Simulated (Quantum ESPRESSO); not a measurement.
# ZrS2 (P-3m1): zone-centre phonons

Which modes does ZrS2 (P-3m1) have at the zone centre?

Calculated with Quantum ESPRESSO 7.5; DFT LDA, scalar-relativistic, plane waves, PseudoDojo norm-conserving pseudopotentials.

Experimental background.

For ZrS2, trigonal layered 1T (bulk crystal), “High temperature equilibrium of 3D and 2D chalcogenide perovskites” (2022, arxiv:2212.01429) quotes earlier work: lattice constant a 3.663 Å [Literature value quoted for comparison; measurement temperature not given]; lattice constant c 5.821 Å [Literature value quoted for comparison; measurement temperature not given].

For ZrS2, 1T octahedral layered (bulk crystal), “Stress-Tuned Optical Transitions in Layered 1T-MX2 (M= Hf, Zr, Sn; X= S, Se) Crystals” (2022, arxiv:2210.12074) quotes earlier work: band gap (fundamental indirect gap, quoted from earlier experiment) 1.68 eV [Literature value; other experiments cited in the same table give 1.70 and 1.78 eV.].

For ZrS2, 1T trigonal (phase I) (commercial powder at ambient conditions), “Deviatoric stress-induced metallization, layer reconstruction and collapse of van der Waals bonded zirconium disulfide” (2024, pmc:11193816) gives, by Raman scattering, 532 nm: Raman mode (Eg in-plane) 248.8 cm⁻¹; Raman mode (A1g out-of-plane) 332.7 cm⁻¹ [Overlaps with a broad neighbouring peak at 312.7 cm-1].

This is a report of a sequence of runs, with most program output left out.

## 1. Starting point

It takes space group P-3m1 (No. 164, trigonal). Conventional cell: a = 3.691 Å, b = 3.691 Å, c = 6.041 Å, α = 90.00°, β = 90.00°, γ = 120.00°. Nearest to Zr lie 6 S at 2.57 Å. Nearest to S lie 3 Zr at 2.57 Å. Farther neighbours and most contacts between anions are not listed.

## 2. A first look

Before anything dear is run, a loose run with smearing shows whether this is a metal and how far the cell is from rest.

Contents of probe.in:

```
&CONTROL
  calculation = 'scf'
  prefix      = 'x'
  outdir      = './tmp'
  pseudo_dir  = './pseudo'
  tprnfor     = .true.
  tstress     = .true.
  verbosity   = 'high'
/
&SYSTEM
  ibrav       = 4
  celldm(1)   = 6.97570204
  celldm(3)   = 1.63653507
  nat         = 3
  ntyp        = 2
  ecutwfc     = 70.0
  occupations = 'smearing'
  smearing    = 'gaussian'
  degauss     = 0.01
/
&ELECTRONS
  conv_thr         = 1.0d-07
  mixing_beta      = 0.7
  electron_maxstep = 100
/
ATOMIC_SPECIES
 Zr     91.2240  Zr.upf
 S      32.0600  S.upf
ATOMIC_POSITIONS crystal
 Zr     0.000000000   0.000000000   0.000000000
 S      0.666666670   0.333333330   0.762090030
 S      0.333333330   0.666666670   0.237909970
K_POINTS automatic
 6 6 4 0 0 0
```

Launch:

```bash
OMP_NUM_THREADS=1 mpirun -n 4 pw.x -nk 4 -in probe.in > probe.out
```

Wall time 9.2 s (4 MPI ranks of Arm Neoverse V1, shared host); 36 s of CPU time.

Numbers from this step:

```
volume per atom   : 23.76 Å³
pressure          : -4.455 GPa
gap on the k-mesh : 0.9484 eV
```

A gap of 0.95 eV opens on this mesh, so the crystal is taken as an insulator; the start stands at -4.5 GPa.

## 3. Relaxation

The relaxation runs at a cutoff a fifth above that of the response, since stress converges more slowly with the basis than frequencies do. Forces and stress are brought to rest with tight thresholds.

Contents of relax.in:

```
&CONTROL
  calculation   = 'vc-relax'
  prefix        = 'x'
  outdir        = './tmp'
  pseudo_dir    = './pseudo'
  tprnfor       = .true.
  tstress       = .true.
  forc_conv_thr = 2.0d-05
  etot_conv_thr = 1.0d-07
  nstep         = 40
/
&SYSTEM
  ibrav       = 4
  celldm(1)   = 6.97570204
  celldm(3)   = 1.63653507
  nat         = 3
  ntyp        = 2
  ecutwfc     = 84
  occupations = 'fixed'
  nbnd        = 14
/
&ELECTRONS
  conv_thr         = 1.0d-11
  mixing_beta      = 0.7
  electron_maxstep = 100
/
&IONS
/
&CELL
  press_conv_thr = 0.2
/
ATOMIC_SPECIES
 Zr     91.2240  Zr.upf
 S      32.0600  S.upf
ATOMIC_POSITIONS crystal
 Zr     0.000000000   0.000000000   0.000000000
 S      0.666666670   0.333333330   0.762090030
 S      0.333333330   0.666666670   0.237909970
K_POINTS automatic
 9 9 4 0 0 0
```

Launch:

```bash
OMP_NUM_THREADS=1 mpirun -n 4 pw.x -nk 4 -in relax.in > relax.out
```

It took 5.4 min on 4 MPI ranks.

Relaxation path:

| step | energy less that of the first step (eV) | largest force (eV/Å) | pressure (GPa) | volume (Å³) |
| --- | --- | --- | --- | --- |
| 1 | 0.0000 | 0.2905 | -4.51 | 71.29 |
| 2 | -0.0374 | 0.0273 | -2.20 | 69.66 |
| 3 | -0.0499 | 0.2768 | -0.09 | 68.13 |
| 4 | -0.0533 | 0.2642 | 0.08 | 67.80 |
| 5 | -0.0573 | 0.2176 | 0.08 | 67.47 |
| 6 | -0.0616 | 0.1441 | 0.01 | 67.02 |
| 7 | -0.0653 | 0.0430 | -0.11 | 66.34 |
| 8 | -0.0674 | 0.0135 | -0.18 | 65.82 |
| 9 | -0.0712 | 0.0713 | -0.23 | 64.99 |
| 10 | -0.0761 | 0.1125 | -0.20 | 63.98 |
| 11 | -0.0810 | 0.1244 | -0.05 | 62.78 |
| 12 | -0.0832 | 0.0761 | -0.11 | 63.03 |
| 13 | -0.0840 | 0.0061 | -0.04 | 63.33 |
| 14 | -0.0840 | 0.0006 | 0.00 | 63.30 |
| 15 | -0.0840 | 0.0000 | 0.00 | 63.30 |
| 16 | -0.0839 | 0.0000 | 0.00 | 63.30 |

| conventional cell, symmetrised | before | after | change |
| --- | --- | --- | --- |
| a (Å) | 3.691 | 3.596 | -2.6 % |
| b (Å) | 3.691 | 3.596 | -2.6 % |
| c (Å) | 6.041 | 5.653 | -6.4 % |
| volume (Å³/atom) | 23.76 | 21.10 | -11.2 % |

The atoms that moved most (Å, as changes of fractional coordinates times the final cell):

| atom | dx | dy | dz | length |
| --- | --- | --- | --- | --- |
| S3 | 0.000 | 0.000 | 0.107 | 0.107 |
| S2 | 0.000 | 0.000 | -0.107 | 0.107 |

The relaxed structure:

```
CELL_PARAMETERS angstrom
3.59606 0.00000 0.00000
-1.79803 3.11428 0.00000
0.00000 0.00000 5.65254
ATOMIC_POSITIONS crystal
Zr 0.00000 0.00000 0.00000
S 0.66667 0.33333 0.74314
S 0.33333 0.66667 0.25686
```

The last row of the table of steps is pw.x's closing run on a basis chosen anew for the final cell, so its energy can jump.

This step gave:

```yaml
volume_per_atom: 21.10 Å³
pressure: -0.002 GPa
gap_on_the_k_mesh: 0.5065 eV
```

The volume changes by -11.2 % from the cell with which this run began.

## 4. Self-consistent run for the response

The response is built on this ground state, so it is converged far tighter than an energy would need. With a gap, occupations are fixed, which also allows the response to an electric field.

Contents of scf.in:

```
&CONTROL
  calculation = 'scf'
  prefix      = 'x'
  outdir      = './tmp'
  pseudo_dir  = './pseudo'
  tprnfor     = .true.
  tstress     = .true.
/
&SYSTEM
  ibrav       = 4
  celldm(1)   = 6.79557606
  celldm(3)   = 1.57186912
  nat         = 3
  ntyp        = 2
  ecutwfc     = 70.0
  occupations = 'fixed'
  nbnd        = 14
/
&ELECTRONS
  conv_thr         = 1.0d-12
  mixing_beta      = 0.7
  electron_maxstep = 100
/
ATOMIC_SPECIES
 Zr     91.2240  Zr.upf
 S      32.0600  S.upf
ATOMIC_POSITIONS crystal
 Zr     0.000000000   0.000000000   0.000000000
 S      0.666666667   0.333333333   0.743139569
 S      0.333333333   0.666666667   0.256860431
K_POINTS automatic
 9 9 4 0 0 0
```

Launch:

```bash
OMP_NUM_THREADS=1 mpirun -n 4 pw.x -nk 4 -in scf.in > scf.out
```

It took 19 s on 4 MPI ranks.

Numbers from this step:

| Item | Value |
| --- | --- |
| pressure | 0 GPa |

The cell stands at 0 GPa, close enough for phonons.

## 5. Linear response at Γ

At q = 0 one unit cell holds all displacements; symmetry groups them into irreducible representations that are solved one by one. The response to a field gives ε∞ and the Born charges, which polar modes need.

Contents of ph.in:

```
phonons
&INPUTPH
  prefix = 'x'
  outdir = './tmp'
  fildyn = 'g.dyn'
  tr2_ph = 1.0d-18
  epsil  = .true.
/
0.000000000000 0.000000000000 0.000000000000
```

Launch:

```bash
OMP_NUM_THREADS=1 mpirun -n 4 ph.x -nk 4 -in ph.in > ph.out
```

Run time: 8.1 min. Hardware: 4 MPI ranks.

Numbers from this step:

- miss of the charge sum rule: 0.08474 e
- largest acoustic frequency at the zone centre before the sum rule: 0.73 cm⁻¹
- highest optical zone-centre mode (no LO-TO term): 326.1 cm⁻¹
- lowest optical zone-centre mode: 163.8 cm⁻¹
- mean high-frequency dielectric constant: 11.85
- largest Born charge in size (third of the trace): 5.572 e

Born charge (rows field, columns displacement), before the sum rule (e), principal values of the symmetric part by kind of site:

| atom | atoms with these values | low | middle | high | mean |
| --- | --- | --- | --- | --- | --- |
| Zr1 | 1 | 2.25 | 7.23 | 7.23 | 5.57 |
| S2 | 2 | -3.66 | -3.66 | -1.13 | -2.82 |

In full for Zr1:

```
7.23 0.00 0.00
0.00 7.23 0.00
0.00 0.00 2.25
```

High-frequency dielectric tensor:

```
14.01  0.00  0.00
 0.00 14.01  0.00
 0.00  0.00  7.54
```

The acoustic modes at Γ come out as far as 0.7 cm⁻¹ from zero, where they should vanish, a small numerical error; the Born charges miss their sum rule by 0.085 e, too much: mesh or cutoff is short for the field response.

## 6. Zone-centre analysis

A rigid shift of the crystal must cost nothing, but grids and finite bases break this; the acoustic sum rule is imposed before the matrix is diagonalised again. With Born charges the intensities follow, and the static dielectric tensor.

Contents of dynmat.in:

```
&INPUT
  fildyn = 'g.dyn'
  asr    = 'crystal'
  fileig = 'dynmat.eig'
  lperm  = .true.
/
```

Launch:

```bash
dynmat.x -in dynmat.in > dynmat.out
```

Run time: 0.46 s. Hardware: 1 thread.

This step gave:

| Quantity | Value |
| --- | --- |
| mean static dielectric constant | 39.24 |

Unit eigenvectors of the mass-weighted matrix after the sum rule; no LO-TO term. Modes at Γ, with each element's share of the kinetic energy:

| mode | frequency (cm⁻¹) | symmetry | Zr % | S % |
| --- | --- | --- | --- | --- |
| 1 | 0.0 | acoustic | 59 | 41 |
| 2 | 0.0 | acoustic | 59 | 41 |
| 3 | 0.0 | acoustic | 59 | 41 |
| 4 | 163.8 | Eu | 41 | 59 |
| 5 | 163.8 | Eu | 41 | 59 |
| 6 | 255.4 | Eg | 0 | 100 |
| 7 | 255.4 | Eg | 0 | 100 |
| 8 | 321.0 | A1g | 0 | 100 |
| 9 | 326.1 | A2u | 41 | 59 |

Displacements in mode 4 (163.8 cm⁻¹), the largest set to 1:
```
Zr1  0.70  0.54  0.00
S2  -1.00 -0.76  0.00
S3  -1.00 -0.76  0.00
```

Displacements in mode 9 (326.1 cm⁻¹), the largest set to 1:
```
Zr1  0.00  0.00  0.70
S2   0.00  0.00 -1.00
S3   0.00  0.00 -1.00
```

Degenerate modes summed, no LO-TO term. Lines of the infrared spectrum (strongest = 100):

| position (cm⁻¹) | lines merged | label | IR intensity, relative |
| --- | --- | --- | --- |
| 164 | 2 | Eu | 100 |
| 255 | 2 | Eg | 0.0 |
| 321 | 1 | A1g | 0.0 |
| 326 | 1 | A2u | 4.8 |

Static dielectric tensor (ions relaxed, fixed cell):

```
54.60  0.00  0.00
 0.00 54.60  0.00
 0.00  0.00  8.53
```

The rule moves no optical mode by more than 0.1 cm⁻¹.

## 7. The LO-TO splitting (1 0 0)

A longitudinal polar mode sets up a macroscopic field that stiffens it; the term hangs on the direction from which q goes to zero.

Contents of dynmat.in:

```
&INPUT
  fildyn = 'g.dyn'
  asr    = 'crystal'
  fileig = 'dynmat.eig'
  q(1)   = 1.0
  q(2)   = 0.0
  q(3)   = 0.0
/
```

Launch:

```bash
dynmat.x -in dynmat.in > dynmat.out
```

It took 0.46 s on 1 thread.

This step gave:

```yaml
highest_mode_moved_by_the_lo_to_term: 323.3 cm⁻¹
```

Zone-centre frequencies as printed; negative means imaginary. Modes:

| mode | frequency (cm⁻¹) |
| --- | --- |
| 1 | 0 |
| 2 | 0 |
| 3 | 0 |
| 4 | 163.8 |
| 5 | 255.4 |
| 6 | 255.4 |
| 7 | 321 |
| 8 | 323.3 |
| 9 | 326.1 |

The field moves one mode, from 164 to 323 cm⁻¹; the others stay.

## 8. The LO-TO splitting (0 0 1)

Contents of dynmat.in:

```
&INPUT
  fildyn = 'g.dyn'
  asr    = 'crystal'
  fileig = 'dynmat.eig'
  q(1)   = 0.0
  q(2)   = 0.0
  q(3)   = 1.0
/
```

Launch:

```bash
dynmat.x -in dynmat.in > dynmat.out
```

Elapsed: 0.46 s, on 1 thread.

Numbers from this step:

```yaml
highest_mode_moved_by_the_lo_to_term: 346.7 cm⁻¹
```

Zone-centre frequencies as printed; negative means imaginary. Modes:

| mode | frequency (cm⁻¹) |
| --- | --- |
| 1 | 0 |
| 2 | 0 |
| 3 | 0 |
| 4 | 163.8 |
| 5 | 163.8 |
| 6 | 255.4 |
| 7 | 255.4 |
| 8 | 321 |
| 9 | 346.7 |

The field moves one mode, from 326 to 347 cm⁻¹; the others stay.

## 9. Modes along a direction of q (1 1 1)

Contents of dynmat.in:

```
&INPUT
  fildyn = 'g.dyn'
  asr    = 'crystal'
  fileig = 'dynmat.eig'
  q(1)   = 1.0
  q(2)   = 1.0
  q(3)   = 1.0
/
```

Launch:

```bash
dynmat.x -in dynmat.in > dynmat.out
```

The job ended after 0.46 s (1 thread).

Numbers from this step:

```
highest mode moved by the LO-TO term : 340.3 cm⁻¹
```

Zone-centre frequencies as printed; negative means imaginary. Modes:

| mode | frequency (cm⁻¹) |
| --- | --- |
| 1 | 0 |
| 2 | 0 |
| 3 | 0 |
| 4 | 163.8 |
| 5 | 255.4 |
| 6 | 255.4 |
| 7 | 285.6 |
| 8 | 321 |
| 9 | 340.3 |

The field moves 2 modes; the highest of them now lies at 340 cm⁻¹, where the highest that moved away lay at 326.

## 10. Results

| Quantity | Value |
| --- | --- |
| space group after relaxation | P-3m1 |
| volume per atom | 21.1 Å³ |
| gap on the k-mesh | 0.507 eV |
| highest optical zone-centre mode (no LO-TO term) | 326.1 cm⁻¹ |
| lowest optical zone-centre mode | 163.8 cm⁻¹ |
| highest mode moved by the LO-TO term (probably not converged in the k mesh) | 346.7 cm⁻¹ |
| mean high-frequency dielectric constant (probably not converged in the k mesh) | 11.9 |
| largest Born charge in size (third of the trace) (probably not converged in the k mesh) | 5.57 e |
| mean static dielectric constant (probably not converged in the k mesh) | 39.2 |
| imaginary optical modes at the zone centre (no q mesh in this session) | none |

What this shows: At the LDA level the optical modes of ZrS2 (P-3m1) at the zone centre (no LO-TO term) run from 164 to 326 cm⁻¹. Along the directions run, the highest mode that the macroscopic field moves lies at 347 cm⁻¹. Lattice motion raises the mean dielectric constant from 11.85 to 39.24. The Born charges miss their sum rule by 0.085 e, a sign that the k mesh or the cutoff is short for the field response. ε∞, the Born charges and what follows from them are probably not converged in the k mesh. Of the 6 optical modes, 3 are infrared active alone and 3 are Raman active alone; inversion symmetry keeps the two sets apart. Left out of this account: PBE with PseudoDojo NC, since it is gradient-corrected and no frozen-mode check or second program bears its response out. What is said of the levels holds for those shown. These are harmonic frequencies at zero temperature: anharmonic shifts and linewidths and thermal expansion are left out. The structure comes from a database and need not be the phase that is stable at ambient conditions.

Computed beside measured:

| quantity | measured | LDA PseudoDojo norm-conserving, Quantum ESPRESSO |
| --- | --- | --- |
| lattice constant a (Å) | 3.663 | 3.596 (-1.8 %) |
| lattice constant c (Å) | 5.821 | 5.653 (-2.9 %) |
| band gap (gap on the k-mesh) (eV) | 1.68 | 0.51 (-1.17 eV) |
| Raman mode, Eg in-plane (cm⁻¹) | 248.8 | 255 (+2.7 %) |
| Raman mode, A1g out-of-plane (cm⁻¹) | 332.7 | 321 (-3.5 %) |

Measured values from arxiv:2212.01429 (2022), arxiv:2210.12074 (2022) and pmc:11193816 (2024).

**Verdict.** The lattice constant a is off by -1.8 %: a clear miss. The lattice constant c is off by -2.9 %: a clear miss. The band gap is off by -1.17 eV. Local and semilocal functionals usually give gaps below the measured ones. The computed gap is read on a k-mesh, which can miss the band edges. Zero-point and thermal motion shift the measured gap. The Raman mode is off by +2.7 %: good agreement. The Raman mode is off by -3.5 %: fair agreement. The grades are ours: good and fair within 0.7 and 1.5 % for the lattice constant a, 0.8 and 2 % for the lattice constant c and 3 and 7 % for the Raman mode. Zero-point motion and thermal expansion are not in the computed lattice constants and Raman mode. Limits of convergence are named above.

[Host names and launcher messages were left out of these logs when they were recorded.]

[Logs are printed without paths, hosts, clocks, repeated set-up lines and the standing remarks that a program may print on its own settings, such as how far it seeks lower states.]

[Hosts, paths, dates, database ids (printed as entryN), source tags and the programs' standing remarks are cut or masked in the printed files.]
